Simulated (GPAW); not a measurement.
## Ba3SnS (model structure): what the settings do to the optical spectrum

How far do the settings move the optical read-outs of Ba3SnS (model structure)? The structure is a model built here, which may or may not match a known phase. It was built so: All O replaced by S and Pb replaced by Sn in the Pm-3m structure of Ba3PbO. The cell given below was relaxed beforehand with the unnamed code.

Method: DFT, revPBE, plane-wave PAW (GPAW data sets), scalar-relativistic, RPA, optical limit, in GPAW 26.7.0.

## Step 1: The structure

It takes space group Pm-3m (No. 221, cubic). Conventional cell: a = 6.057 Å, b = 6.057 Å, c = 6.057 Å, α = 90.00°, β = 90.00°, γ = 90.00°. Ba has 2 S at 3.03 Å nearest. Nearest to Sn lie 12 Ba at 4.28 Å. S has 6 Ba at 3.03 Å nearest. All O replaced by S and Pb replaced by Sn in the Pm-3m structure of Ba3PbO. Farther neighbours and most contacts between anions are not listed.

Structure file:

```cif
data_structure
_symmetry_space_group_name_H-M 'Pm-3m'
_symmetry_Int_Tables_number 221
_cell_length_a 6.0574
_cell_length_b 6.0574
_cell_length_c 6.0574
_cell_angle_alpha 90.000
_cell_angle_beta 90.000
_cell_angle_gamma 90.000
_cell_volume 222.26
loop_
_atom_site_label
_atom_site_type_symbol
_atom_site_symmetry_multiplicity
_atom_site_Wyckoff_symbol
_atom_site_fract_x
_atom_site_fract_y
_atom_site_fract_z
_atom_site_occupancy
Ba1 Ba 3 c 0.50000 0.50000 0.00000 1
Sn1 Sn 1 a 0.00000 0.00000 0.00000 1
S1 S 1 b 0.50000 0.50000 0.50000 1
```

## Step 2: Ground state

The self-consistent density comes first; it also tells whether there is a gap, which decides the occupations and the need for a Drude term.

This step: DFT, revPBE, plane-wave PAW (GPAW data sets), scalar-relativistic, ground state (GPAW 26.7.0).

File gs.py:

```python
from ase import Atoms
from ase.dft.bandgap import bandgap
from gpaw import GPAW, PW, FermiDirac

atoms = Atoms(['Ba', 'Ba', 'Ba', 'Sn', 'S'],
              cell=[[6.05739330, 0.00000000, 0.00000000],
                    [0.00000000, 6.05739330, 0.00000000],
                    [0.00000000, 0.00000000, 6.05739330]],
              scaled_positions=[[0.50000000, 0.50000000, 1.00000000],
                                [0.50000000, 1.00000000, 0.50000000],
                                [0.00000000, 0.50000000, 0.50000000],
                                [1.00000000, 0.00000000, 1.00000000],
                                [0.50000000, 0.50000000, 0.50000000]],
              pbc=[True, True, True])
atoms.calc = GPAW(mode=PW(400), xc='revPBE', kpts={'size': (4, 4, 4), 'gamma': True},
                  occupations=FermiDirac(0.05), maxiter=150, txt='gs.txt')
print('energy (eV)', atoms.get_potential_energy())
print('Fermi level (eV)', atoms.calc.get_fermi_level())
print('valence electrons', atoms.calc.get_number_of_electrons())
print('gap (eV)', bandgap(atoms.calc, output=None)[0])
print('direct gap (eV)', bandgap(atoms.calc, direct=True, output=None)[0])
atoms.calc.write('gs.gpw')
```

Started as:

```console
$ OMP_NUM_THREADS=1 python gs.py
```

Numbers of over 12 decimals in the logs are rounded to 6 here.

Log:

```text
__  _  _
 | _ |_)|_||  |
 |__||  | ||/\| - 26.7.0

Versions:
  Python: 3.12.14
  ASE:    3.29.0
  Numpy:  2.5.5
  Scipy:  1.18.1
  Libxc:  7.0.0

Input parameters:
  mode=PW(ecut=400.0),
  kpts=MonkhorstPack(size=(4, 4, 4), gamma=True),
  maxiter=150,
  occupations=Occupations(name='fermi-dirac', width=0.05, fixmagmom=False),
  xc=XC(name='revPBE')

Diagonalizing LCAO Hamiltonian
Converting LCAO to pw mode
[...]
| band index |      eig [eV] | occ [0-2] |
|          0 |       -23.149 |     2.000 |
|        ... |               |           |
|         16 |        -8.189 |     2.000 |
|         17 |        -7.737 |     2.000 |
[...]
|         26 |         5.996 |     0.695 |
|         27 |         6.129 |     0.072 |

No gap
No difference between direct/indirect transitions

--- standard output ---
energy (eV) -17.582689
Fermi level (eV) 5.964330
valence electrons 50.0
gap (eV) 0.0
direct gap (eV) 0.0
[key lines of the parts left out:]
Converged in 11 steps
Free energy:     -17.584987
dipole moment: (-16.267018, 16.267026, 57.060579)  # |e|*Ang
```

The job ended after 19 s (1 thread of Arm Neoverse V2, shared host; peak memory 0.19 GiB).

Read-outs, printed or worked out from the files:

* energy: -17.58 eV
* Fermi energy: 5.964 eV
* electrons: 50

There are states at the Fermi level within the smearing, so the occupations stay smeared and the carriers get a Drude term.

## Step 3: Bands for the response

At the fixed density, many empty bands are solved on the mesh of the response, since the spectrum sums over them.

This step: DFT, revPBE, plane-wave PAW (GPAW data sets), scalar-relativistic, bands at fixed density (GPAW 26.7.0).

File nscf.py:

```python
from ase.dft.bandgap import bandgap
from gpaw import GPAW, FermiDirac

calc = GPAW('gs.gpw').fixed_density(kpts={'size': (6, 6, 6), 'gamma': True}, nbands=55, convergence={'bands': 49},
                                    occupations=FermiDirac(0.05), txt='nscf.txt')
print('gap (eV)', bandgap(calc, output=None)[0])
print('direct gap (eV)', bandgap(calc, direct=True, output=None)[0])
calc.write('full.gpw', mode='all')
```

Started as:

```console
$ OMP_NUM_THREADS=1 python nscf.py
```

Log:

```text
Diagonalizing LCAO Hamiltonian
Converting LCAO to pw mode
convergence criteria:
- Maximum integral of absolute [eigenst]ate change: 4e-08 eV^2 / valence electron
maximum number of iterations: 150

SCF iterations
|iter     |      energy | eigst |  dens |
|iter:   1||             | +2.95 |       |
|iter:   2||             | +1.76 |       |
|iter:   3||             | +0.98 |       |
[...]
|iter:  13||             | -6.81 |       |
|iter:  14||             | -7.34 |       |
|iter:  15||             | -7.80c|       |
SCF steps: 15
  __  _  _
 | _ |_)|_||  |
 |__||  | ||/\| - 26.7.0

Versions:
  Python: 3.12.14
  ASE:    3.29.0
  Numpy:  2.5.5
  Scipy:  1.18.1
  Libxc:  7.0.0

Input parameters:
  mode=PW(ecut=400.0),
  convergence={'bands': 49},
  gpts=array([28, 28, 28]),
  kpts=MonkhorstPack(size=(6, 6, 6), gamma=True),
  maxiter=150,
  nbands=55,
  occupations=Occupations(name='fermi-dirac', width=0.05, fixmagmom=False),
  parallel={},
  xc=XC(name='revPBE')

--- standard output ---
gap (eV) 0.0
direct gap (eV) 0.0
```

Run time: 82 s. Hardware: 1 thread; peak memory 0.28 GiB.

## Step 4: Dielectric function, RPA

Local fields let the induced charge screen the field inside the cell, which as a rule lowers ε, most along directions where the density is uneven.

This step: DFT, revPBE, plane-wave PAW (GPAW data sets), scalar-relativistic, RPA, optical limit (GPAW 26.7.0).

File df.py:

```python
from gpaw.response.df import DielectricFunction

df = DielectricFunction('full.gpw', frequencies={'type': 'nonlinear', 'domega0': 0.03, 'omega2': 8},
                        ecut=50,
                        eta=0.2,
                        nbands=49,
                        rate=0.1,
                        txt='df.txt')
for direction in ['x']:
    df.get_dielectric_function(xc='RPA', direction=direction, filename=f'df_{direction}.csv')
```

Started as:

```console
$ OMP_NUM_THREADS=1 python df.py
```

Log:

```text
Using integrator: PointIntegrator
NonLinearFrequencyDescriptor(from 0.000 to 38.041 eV, 428 points)
Nonperiodic BCs:  [False False False]
Using integrator: PointIntegrator
NonLinearFrequencyDescriptor(from 0.000 to 38.041 eV, 428 points)
Nonperiodic BCs:  [False False False]
Using integrator: PointIntegrator

Calculating chi0 body with:
    Ground state adapter containing:
    Number of spins: 1
    Number of kpoints: 216
    Number of irreducible kpoints: 20
    Number of completely occupied states: 22
    Number of partially occupied states: 31

[...]
Integral kind: spectral function wings

Calculating drude chi0 with:
    Number of frequency points:428
    Plasma frequency decay rate: 0.1 eV

    Ground state adapter containing:
    Number of spins: 1
    Number of kpoints: 216
    Number of irreducible kpoints: 20
    Number of completely occupied states: 22
    Number of partially occupied states: 31

Symmetries of q_c:
    Direct symmetries (Uq -> q): 48
    Indirect symmetries (TUq -> q): 0
In total 48 allowed symmetries.

20 groups of equivalent kpoints. 90.740741% reduction.

Integral kind: intraband
Plasma frequency:
[[1.42+0.j 0.  -0.j 0.  +0.j]
 [0.  -0.j 1.42+0.j 0.  +0.j]
 [0.  +0.j 0.  +0.j 1.42+0.j]]
```

Wall time 23 s (1 thread); peak memory 0.95 GiB.

Sum at mesh points, not converged in k. Table of Im ε, E ∥ x by photon energy; read off at these points:

```csv
photon energy (eV),"Im ε, E ∥ x"
0.500,23.2
0.750,16.4
1.000,13.3
1.250,10.8
1.500,10.0
1.750,11.4
2.000,10.5
2.250,9.13
2.500,8.05
2.750,6.83
3.000,5.33
3.250,4.75
3.500,4.43
3.750,4.25
4.000,4.16
4.250,3.69
4.500,3.35
4.750,2.93
5.000,2.22
5.250,1.78
5.500,1.56
5.750,1.38
6.000,1.57
6.250,1.91
6.500,2.88
6.602,3.02
6.750,2.66
7.000,2.27
7.250,2.11
7.500,2.36
```

The most distinct maxima of the Im ε, E ∥ x lie at 1.73 and 6.60 eV, the highest at 1.73 eV. 

## Step 5: ALDA kernel

The adiabatic LDA kernel adds short-range exchange and correlation to the response; in crystals it binds no excitons.

This step: DFT, revPBE, plane-wave PAW (GPAW data sets), scalar-relativistic, linear-response TDDFT with the ALDA kernel, optical limit (GPAW 26.7.0).

df.py, as its differences from that of step 4:

```diff
@@ -9,2 +9,2 @@
 for direction in ['x']:
-    df.get_dielectric_function(xc='RPA', direction=direction, filename=f'df_{direction}.csv')
+    df.get_dielectric_function(xc='ALDA', direction=direction, filename=f'df_{direction}.csv')
```

Started as:

```console
$ OMP_NUM_THREADS=1 python df.py
```

Log:

```text
Using integrator: PointIntegrator
NonLinearFrequencyDescriptor(from 0.000 to 38.041 eV, 428 points)
Nonperiodic BCs:  [False False False]
Using integrator: PointIntegrator
NonLinearFrequencyDescriptor(from 0.000 to 38.041 eV, 428 points)
Nonperiodic BCs:  [False False False]
Using integrator: PointIntegrator

Calculating chi0 body with:
    Ground state adapter containing:
    Number of spins: 1
    Number of kpoints: 216
    Number of irreducible kpoints: 20
    Number of completely occupied states: 22
    Number of partially occupied states: 31

[...]
Integral kind: spectral function wings

Calculating drude chi0 with:
    Number of frequency points:428
    Plasma frequency decay rate: 0.1 eV

    Ground state adapter containing:
    Number of spins: 1
    Number of kpoints: 216
    Number of irreducible kpoints: 20
    Number of completely occupied states: 22
    Number of partially occupied states: 31

Symmetries of q_c:
    Direct symmetries (Uq -> q): 48
    Indirect symmetries (TUq -> q): 0
In total 48 allowed symmetries.

20 groups of equivalent kpoints. 90.740741% reduction.

Integral kind: intraband
Plasma frequency:
[[1.42+0.j 0.  -0.j 0.  +0.j]
 [0.  -0.j 1.42+0.j 0.  +0.j]
 [0.  +0.j 0.  +0.j 1.42+0.j]]
```

The job ended after 36 s (1 thread; peak memory 2.2 GiB).

The runs together. The Im ε by photon energy; read off at these points:

```csv
photon energy (eV),base run,ALDA kernel
0.500,23.2,23.5
0.750,16.4,16.9
1.000,13.3,14.0
1.250,10.8,11.7
1.500,10.0,11.2
1.750,11.4,12.9
2.000,10.5,11.9
2.250,9.13,10.1
2.500,8.05,8.74
2.750,6.83,7.00
3.000,5.33,5.36
3.250,4.75,4.74
3.500,4.43,4.50
3.750,4.25,4.33
4.000,4.16,4.16
4.250,3.69,3.59
4.500,3.35,3.17
4.750,2.93,2.62
5.000,2.22,2.08
5.250,1.78,1.77
5.500,1.56,1.58
5.750,1.38,1.43
6.000,1.57,1.71
6.250,1.91,2.18
6.500,2.88,3.28
6.602,3.02,3.28
6.750,2.66,2.78
7.000,2.27,2.35
7.250,2.11,2.21
7.500,2.36,2.41
```

The most distinct maxima of the Im ε (base run) lie at 1.73 and 6.60 eV, the highest at 1.73 eV. 

## Step 6: Local-field cutoff, 20 eV

Local fields come from the short-wavelength part of the response; the cutoff sets how many plane waves describe it.

This step: DFT, revPBE, plane-wave PAW (GPAW data sets), scalar-relativistic, RPA, optical limit (GPAW 26.7.0).

File df.py:

```python
from gpaw.response.df import DielectricFunction

df = DielectricFunction('full.gpw', frequencies={'type': 'nonlinear', 'domega0': 0.03, 'omega2': 8},
                        ecut=20,
                        eta=0.2,
                        nbands=49,
                        rate=0.1,
                        txt='df.txt')
for direction in ['x']:
    df.get_dielectric_function(xc='RPA', direction=direction, filename=f'df_{direction}.csv')
```

Started as:

```console
$ OMP_NUM_THREADS=1 python df.py
```

Log:

```text
Using integrator: PointIntegrator
NonLinearFrequencyDescriptor(from 0.000 to 38.041 eV, 428 points)
Nonperiodic BCs:  [False False False]
Using integrator: PointIntegrator
NonLinearFrequencyDescriptor(from 0.000 to 38.041 eV, 428 points)
Nonperiodic BCs:  [False False False]
Using integrator: PointIntegrator

Calculating chi0 body with:
    Ground state adapter containing:
    Number of spins: 1
    Number of kpoints: 216
    Number of irreducible kpoints: 20
    Number of completely occupied states: 22
    Number of partially occupied states: 31

[...]
Integral kind: spectral function wings

Calculating drude chi0 with:
    Number of frequency points:428
    Plasma frequency decay rate: 0.1 eV

    Ground state adapter containing:
    Number of spins: 1
    Number of kpoints: 216
    Number of irreducible kpoints: 20
    Number of completely occupied states: 22
    Number of partially occupied states: 31

Symmetries of q_c:
    Direct symmetries (Uq -> q): 48
    Indirect symmetries (TUq -> q): 0
In total 48 allowed symmetries.

20 groups of equivalent kpoints. 90.740741% reduction.

Integral kind: intraband
Plasma frequency:
[[1.42+0.j 0.  -0.j 0.  +0.j]
 [0.  -0.j 1.42+0.j 0.  +0.j]
 [0.  +0.j 0.  +0.j 1.42+0.j]]
```

It took 16 s on 1 thread; peak memory 0.35 GiB.

The local-field cutoff is low, so local fields may not be converged.

The runs together. The Im ε by photon energy; read off at these points:

```csv
photon energy (eV),base run,"local-field cutoff, 20 eV"
0.500,23.2,23.5
0.750,16.4,16.8
1.000,13.3,13.8
1.250,10.8,11.4
1.500,10.0,10.8
1.750,11.4,12.5
2.000,10.5,11.6
2.250,9.13,10.0
2.500,8.05,8.54
2.750,6.83,6.85
3.000,5.33,5.24
3.250,4.75,4.61
3.500,4.43,4.36
3.750,4.25,4.24
4.000,4.16,4.15
4.250,3.69,3.67
4.500,3.35,3.29
4.750,2.93,2.79
5.000,2.22,2.19
5.250,1.78,1.83
5.500,1.56,1.62
5.750,1.38,1.46
6.000,1.57,1.75
6.250,1.91,2.19
6.500,2.88,3.22
6.602,3.02,3.27
6.750,2.66,2.80
7.000,2.27,2.36
7.250,2.11,2.22
7.500,2.36,2.48
```

## Step 7: Carrier damping, 0.4 eV

The carriers' scattering rate is a typed number in the Drude term.

File df.py:

```python
from gpaw.response.df import DielectricFunction

df = DielectricFunction('full.gpw', frequencies={'type': 'nonlinear', 'domega0': 0.03, 'omega2': 8},
                        ecut=50,
                        eta=0.2,
                        nbands=49,
                        rate=0.4,
                        txt='df.txt')
for direction in ['x']:
    df.get_dielectric_function(xc='RPA', direction=direction, filename=f'df_{direction}.csv')
```

Started as:

```console
$ OMP_NUM_THREADS=1 python df.py
```

Log:

```text
Using integrator: PointIntegrator
NonLinearFrequencyDescriptor(from 0.000 to 38.041 eV, 428 points)
Nonperiodic BCs:  [False False False]
Using integrator: PointIntegrator
NonLinearFrequencyDescriptor(from 0.000 to 38.041 eV, 428 points)
Nonperiodic BCs:  [False False False]
Using integrator: PointIntegrator

Calculating chi0 body with:
    Ground state adapter containing:
    Number of spins: 1
    Number of kpoints: 216
    Number of irreducible kpoints: 20
    Number of completely occupied states: 22
    Number of partially occupied states: 31

[...]
Integral kind: spectral function wings

Calculating drude chi0 with:
    Number of frequency points:428
    Plasma frequency decay rate: 0.4 eV

    Ground state adapter containing:
    Number of spins: 1
    Number of kpoints: 216
    Number of irreducible kpoints: 20
    Number of completely occupied states: 22
    Number of partially occupied states: 31

Symmetries of q_c:
    Direct symmetries (Uq -> q): 48
    Indirect symmetries (TUq -> q): 0
In total 48 allowed symmetries.

20 groups of equivalent kpoints. 90.740741% reduction.

Integral kind: intraband
Plasma frequency:
[[1.42+0.j 0.  -0.j 0.  +0.j]
 [0.  -0.j 1.42+0.j 0.  +0.j]
 [0.  +0.j 0.  +0.j 1.42+0.j]]
```

The job ended after 23 s (1 thread; peak memory 0.95 GiB).

[end of part 1 of 2]

[Machine, clock and banner lines and Python warnings are left out of the logs.]

[Logs are printed without paths, hosts, clocks, repeated set-up lines and the standing remarks that a program may print on its own settings, such as how far it seeks lower states.]

[Hosts, paths, dates, database ids (printed as entryN), source tags and the programs' standing remarks are cut or masked in the printed files.]
